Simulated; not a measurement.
# Cost against accuracy in the optics of ZrAsPb (model structure), part 2 of 2

How far do the settings move the optical read-outs of ZrAsPb (model structure)? The cell was made here by substitution or stacking, whether or not such a phase is known. It was built so: All Ge replaced by Pb and Sb replaced by As in the P4/nmm structure of ZrGeSb.

DFT, PBE, plane-wave PAW, default files, scalar-relativistic, independent-particle optical response without local fields.

So far. Step 6 (Denser mesh, 11×11×6): The conductivity's main peak above 1 eV stays at 2.94 eV, the Drude plasma energy along the first axis hardly moves (5.445 to 5.442 eV) and the centre of weight of the strongest loss peak stays at 15.0 eV, at 2.5 times the base run's time. Step 7 (Sum at the mesh points, 8×8×4): The Drude plasma energy along the first axis goes from 5.45 to 4.49 eV and the centre of weight of the strongest loss peak stays at 15.0 eV, in 20 % of the base run's time.

## (8) A changed input

In this try the input is made faulty on purpose, to show what that does.

File input.yaml:

```yaml
crystal:
  lattice:
    - [4.1149962665, 0.0, 0.0]
    - [0.0, 4.1149962665, 0.0]
    - [0.0, 0.0, 8.5142413807]
  atoms:
    - { symbol: Pb, position: [0.0, 0.0, 0.0] }
    - { symbol: Pb, position: [0.5, 0.5, 0.0] }
    - { symbol: Zr, position: [0.0, 0.5, 0.6599702424] }
    - { symbol: Zr, position: [0.5, 0.0, 0.3400297576] }
    - { symbol: As, position: [0.0, 0.5, 0.3504979876] }
    - { symbol: As, position: [0.5, 0.0, 0.6495020124] }
kpoints:
  mp_grid: { grid: [7, 7, 4] }
scf:
  occupations: { method: fermi_dirac, width: 0.1 }
  n_extra_bands: 1
  max_iter: 60
hamiltonian:
  xc: pbe
  pseudopotentials: { kind: paw }
output:
  optics:
    e_range: [0, 25]
    de: 0.05
    sigma: 0.2
    drude_damping: 0.2
    nscf_kmesh: { grid: [8, 8, 4] }
    bands: scf
```

Command:

```console
dft run input.yaml --threads 2 --pin off --max-ram 5120MiB --backend cpu --events-out ev --progress --plain --runs-dir out
```

Numbers of over 12 decimals in the logs are rounded to 6 here.

The program printed:

```text
scf.n_extra_bands = 1 over 41 filled bands (N_el = 82.0): the run solves 42 bands
Engine: dft, aarch64-unknown-linux-gnu
Pseudopotentials: kind: paw
Pseudopotential: Pb, paw, valence charge 14, recommended cutoff 420 eV (normal), Pb.paw
Pseudopotential: Zr, paw, valence charge 12, recommended cutoff 420 eV (normal), Zr.paw
Pseudopotential: As, paw, valence charge 15, recommended cutoff 420 eV (normal), As.paw
Functional definition: PBE
  parameter kappa = 0.804
  parameter beta = 0.066725
  exchange = pbe_x(kappa = kappa, mu = beta*pi^2/3)
  correlation = pbe_c(beta = beta)
Crystal: 6 atoms, lattice volume = 144.173 Å³
Basis set: ecut = 420 eV, 2805 PW (Γ)
Bands: 42, of which v1, the nominal top of the filled ones, is band 41 counted from 1 (40 counted from 0)
Symmetry: 16 space group operations
Space group: P4/nmm (ITA 129), of the structure as read, at distance tolerance 5.2e-5 Å
k-points: 30 of 196
Non-local potential: Pb, projectors of the file, l = 0: 2, l = 1: 2, l = 2: 2, l = 3: 2
Non-local potential: Zr, projectors of the file, l = 0: 3, l = 1: 2, l = 2: 2, l = 3: 2
Non-local potential: As, projectors of the file, l = 0: 2, l = 1: 2, l = 2: 3, l = 3: 1
PAW form: soft (Blöchl's): semilocal exchange-correlation on the pseudo side does not see the compensation charge
PAW one-centre angular grid: Pb, 590 points (default); XC on 64 Gauss nodes
PAW one-centre angular grid: Zr, 590 points (default); XC on 64 Gauss nodes
PAW one-centre angular grid: As, 590 points (default); XC on 64 Gauss nodes
Initial density: superposition of atomic densities (neutral atoms: chi_scale 0, normalization atom), corrected by the library's trained network
Initial wavefunctions: pseudopotential atomic-orbital guess
Functional: x = pbe(κ = 0.804, μ = 0.219515), c = pbe(β = 0.066725)
SCF iter   1: F=—  HF=-41894.715073 eV  |F-HF|=—  |Δ(HF+E_count)|=         —  Δρ=2.74e-3  dr2=1.43e-2  ethr=1.77e-3  ⟨swp⟩=5.9  Hψ=5229  notcnv=0
preconditioner: auto → Kerker (q_TF=auto, 2.483 Å⁻¹)  [metal: Δε(μ)=0.013 eV  Ē_g=10.483 eV  σ=0.100 eV  W_gap=0.03  n_scr=38 (ndim 8)  ℏωp=21.0 eV  f_vac=0.000  D(μ)=3.44/eV (n_scr^D=16)]
SCF iter   2: F=—  HF=-41894.714668 eV  |F-HF|=—  |Δ(HF+E_count)|=   4.04e-4  Δρ=1.46e-3  dr2=2.96e-3  ethr=1.75e-5  ⟨swp⟩=2.0  Hψ=2145  notcnv=0
SCF iter   3: F=—  HF=-41894.714896 eV  |F-HF|=—  |Δ(HF+E_count)|=   2.27e-4  Δρ=4.46e-4  dr2=3.84e-4  ethr=3.61e-6  ⟨swp⟩=2.2  Hψ=1811  notcnv=0
SCF iter   4: F=—  HF=-41894.714935 eV  |F-HF|=—  |Δ(HF+E_count)|=   3.86e-5  Δρ=1.25e-4  dr2=4.72e-5  ethr=4.68e-7  ⟨swp⟩=2.0  Hψ=2456  notcnv=0
SCF iter   5: F=—  HF=-41894.714918 eV  |F-HF|=—  |Δ(HF+E_count)|=   1.65e-5  Δρ=6.11e-5  dr2=1.10e-5  ethr=5.76e-8  ⟨swp⟩=2.0  Hψ=2457  notcnv=0
SCF iter   6: F=—  HF=-41894.714917 eV  |F-HF|=—  |Δ(HF+E_count)|=   1.32e-6  Δρ=1.24e-5  dr2=9.05e-7  ethr=1.35e-8  ⟨swp⟩=2.0  Hψ=1538  notcnv=0
SCF iter   7: F=—  HF=-41894.714917 eV  |F-HF|=—  |Δ(HF+E_count)|=   4.57e-7  Δρ=4.14e-6  dr2=5.96e-8  ethr=1.10e-9  ⟨swp⟩=2.0  Hψ=1831  notcnv=0
SCF iter   8: F=—  HF=-41894.714917 eV  |F-HF|=—  |Δ(HF+E_count)|=   2.86e-9  Δρ=1.24e-6  dr2=7.20e-9  ethr=7.27e-11  ⟨swp⟩=2.1  Hψ=1762  notcnv=0
SCF iter   9: F=—  HF=-41894.714917 eV  |F-HF|=—  |Δ(HF+E_count)|=  6.26e-10  Δρ=3.92e-7  dr2=4.38e-10  ethr=8.78e-12  ⟨swp⟩=2.0  Hψ=1704  notcnv=0
SCF iter  10: F=—  HF=-41894.714917 eV  |F-HF|=—  |Δ(HF+E_count)|=  2.18e-11  Δρ=1.27e-7  dr2=4.54e-11  ethr=1.00e-12  ⟨swp⟩=2.1  Hψ=1559  notcnv=0
SCF iter  11: F=-41894.714917 eV  HF=-41894.714917 eV  |F-HF|=1.46e-11  |Δ(HF+E_count)|=  1.46e-11  Δρ=3.73e-8  dr2=3.16e-12  ethr=1.00e-12  ⟨swp⟩=3.1  Hψ=2961  notcnv=0
WARN: the bands leave out some 3.661e-2 electrons a cell, over the threshold 1e-3 (by scf.eigensolver.empty_state_threshold): the first level above them, at 12.3576 eV, would hold 1.826e0 of 2 at k-index 1, k = (0.0000, 0.0000, 0.2500) — raise scf.n_extra_bands (try 50 bands in all)
SCF 1 converged in 11 iterations: F = -41894.714917 eV  dr2 = 3.16e-12
[...]
NSCF: frozen V_eff on 45 k-points
SCF converged after 11 iterations
Free energy (F): -41894.714917 eV
Harris-Foulkes:  -41894.714917 eV  (|F-HF|=1.46e-11)
Internal energy: -41894.604652 eV  (E = F + TS)
E sigma→0 (E₀):  -41894.659785 eV
Entropy (-TS):   -0.110265 eV (-18.378 meV/atom)
Fermi energy:    12.592913 eV
--- Per-component energies (eV) ---
  E_band       = -675.190390
  E_kinetic    = 1451.220385
  E_local      = -6627.584096  (includes V_loc(G=0)·N_el)
  E_nonlocal   = -481.189316
  E_hartree    = 3080.341430
  E_xc         = -923.449005
  E_vxc        = -806.010265  (∫ρ·V_xc dr)
  E_paw        = -30393.217615  (= ΣΔE_a)
  E_vpaw       = -372.310125  (= ΣTr[D̂ρ^β])
  E_aug_tail   = 0.000160  (compensation charges beyond the density's cutoff)
  E_ewald      = -8000.726595
  E_smearing   = -0.110265  (= −TS)
  E_closure    = 0.000000  (closes the sum)
  Σ components = -41894.714917   (vs F -41894.714917, Δ=0.00e0)
--- Band table (eV; the first three rows and the last of 30) ---
  k-point 0: bands = [... 37 lower, 10.9038, 11.3315, 11.6488, 11.7349, 11.7349]
  k-point 1: bands = [... 37 lower, 10.7641, 11.0163, 12.0399, 12.0715, 12.0715]
  k-point 2: bands = [... 37 lower, 10.7576, 10.8503, 10.9715, 12.2895, 12.5266]
  k-point 29: bands = [... 37 lower, 10.2746, 10.6398, 10.7286, 11.1705, 11.4816]
Error: optics analysis refused: optics requires conduction headroom: the topmost of the 42 computed bands holds f = 2.000e0 of g_s = 2 at k-point 0 (solve channel 0), further from zero than 0.01 × g_s, within which a band counts as empty; raise scf.n_extra_bands until the topmost band is empty at every k-point
```

Run time: 11 s. Hardware: 2 threads of Arm Neoverse V2, shared host; peak memory 0.49 GiB.

The run ended with an error after its SCF cycle had converged; no result of it is taken.

The program's message: “Error: optics analysis refused: optics requires conduction headroom: the topmost of the 42 computed bands holds f = 2.000e0 of g_s = 2 at k-point 0 (solve channel 0), further from zero than 0.01 × g_s …”

The fault put into the input: too few empty bands for the window (output.optics.bands = "scf" and scf.n_extra_bands = 1).

The cure is to go back to the base run's input.

## (9) Cost and result

Missteps, static runs and runs along another axis are left out of this table.

Times are for 2 threads of Arm Neoverse V2, shared host. Results by setting:

```tsv
no.	run	Drude plasma energy, first axis (eV)	centre of weight of the strongest loss peak in the window (eV)	time	memory (GiB)
1	spectrum	5.445	15.00	6.5 min	3.3
2	carrier damping, 0.5 eV	5.445	15.00	7.9 min	3.3
3	sum at the mesh points, shifted, 8×8×4 (k not converged)	4.343	14.79	47 s	0.8
4	denser mesh, 11×11×6	5.442	15.00	17 min	3.4
5	sum at the mesh points, 8×8×4 (k not converged)	4.489	14.97	77 s	1.4
```

## (10) What came out

```json
{"main peak of the optical conductivity above 1 eV, first axis": "2.94 eV", "Drude plasma energy, first axis": "5.45 eV", "centre of weight of the strongest loss peak in the window, first axis": "15.0 eV"}
```

What this shows: The Drude plasma energy along the first axis, missteps apart, moves most in “sum at the mesh points, shifted, 8×8×4” (-20 %) and “sum at the mesh points, 8×8×4” (-18 %). It changes by under 1 % in “denser mesh, 11×11×6” and “carrier damping, 0.5 eV”. Along x the bare Drude plasma energy is 5.4 eV; Re ε first rises through zero at 1.50 eV, far lower, because interband transitions screen the carriers. Im ε is 24 there, so the loss peak at that energy is weak. Across the runs of step 9 the Drude plasma energy, first axis runs from 4.34 eV (sum at the mesh points, shifted, 8×8×4 (k not converged)) to 5.45 eV (spectrum), while the wall time spans a factor of 21. In the base run ε includes the program's bounded estimate of what the bands above those summed add. The carriers' damping of 0.2 eV is typed, not computed; at 0.8 eV the carriers give 23 % of Im ε along the first axis; the rest comes from the sum over bands, which at low energy also holds close bands and the noise of the mesh. Spin-orbit coupling is left out although heavy atoms are present. The Fermi-Dirac width of 0.1 eV acts as an electron temperature of 1200 K in the carriers' term.

[Logs are printed without paths, hosts, clocks, repeated set-up lines and the standing remarks that a program may print on its own settings, such as how far it seeks lower states.]

[Hosts, paths, dates, database ids (printed as entryN), source tags and the programs' standing remarks are cut or masked in the printed files.]
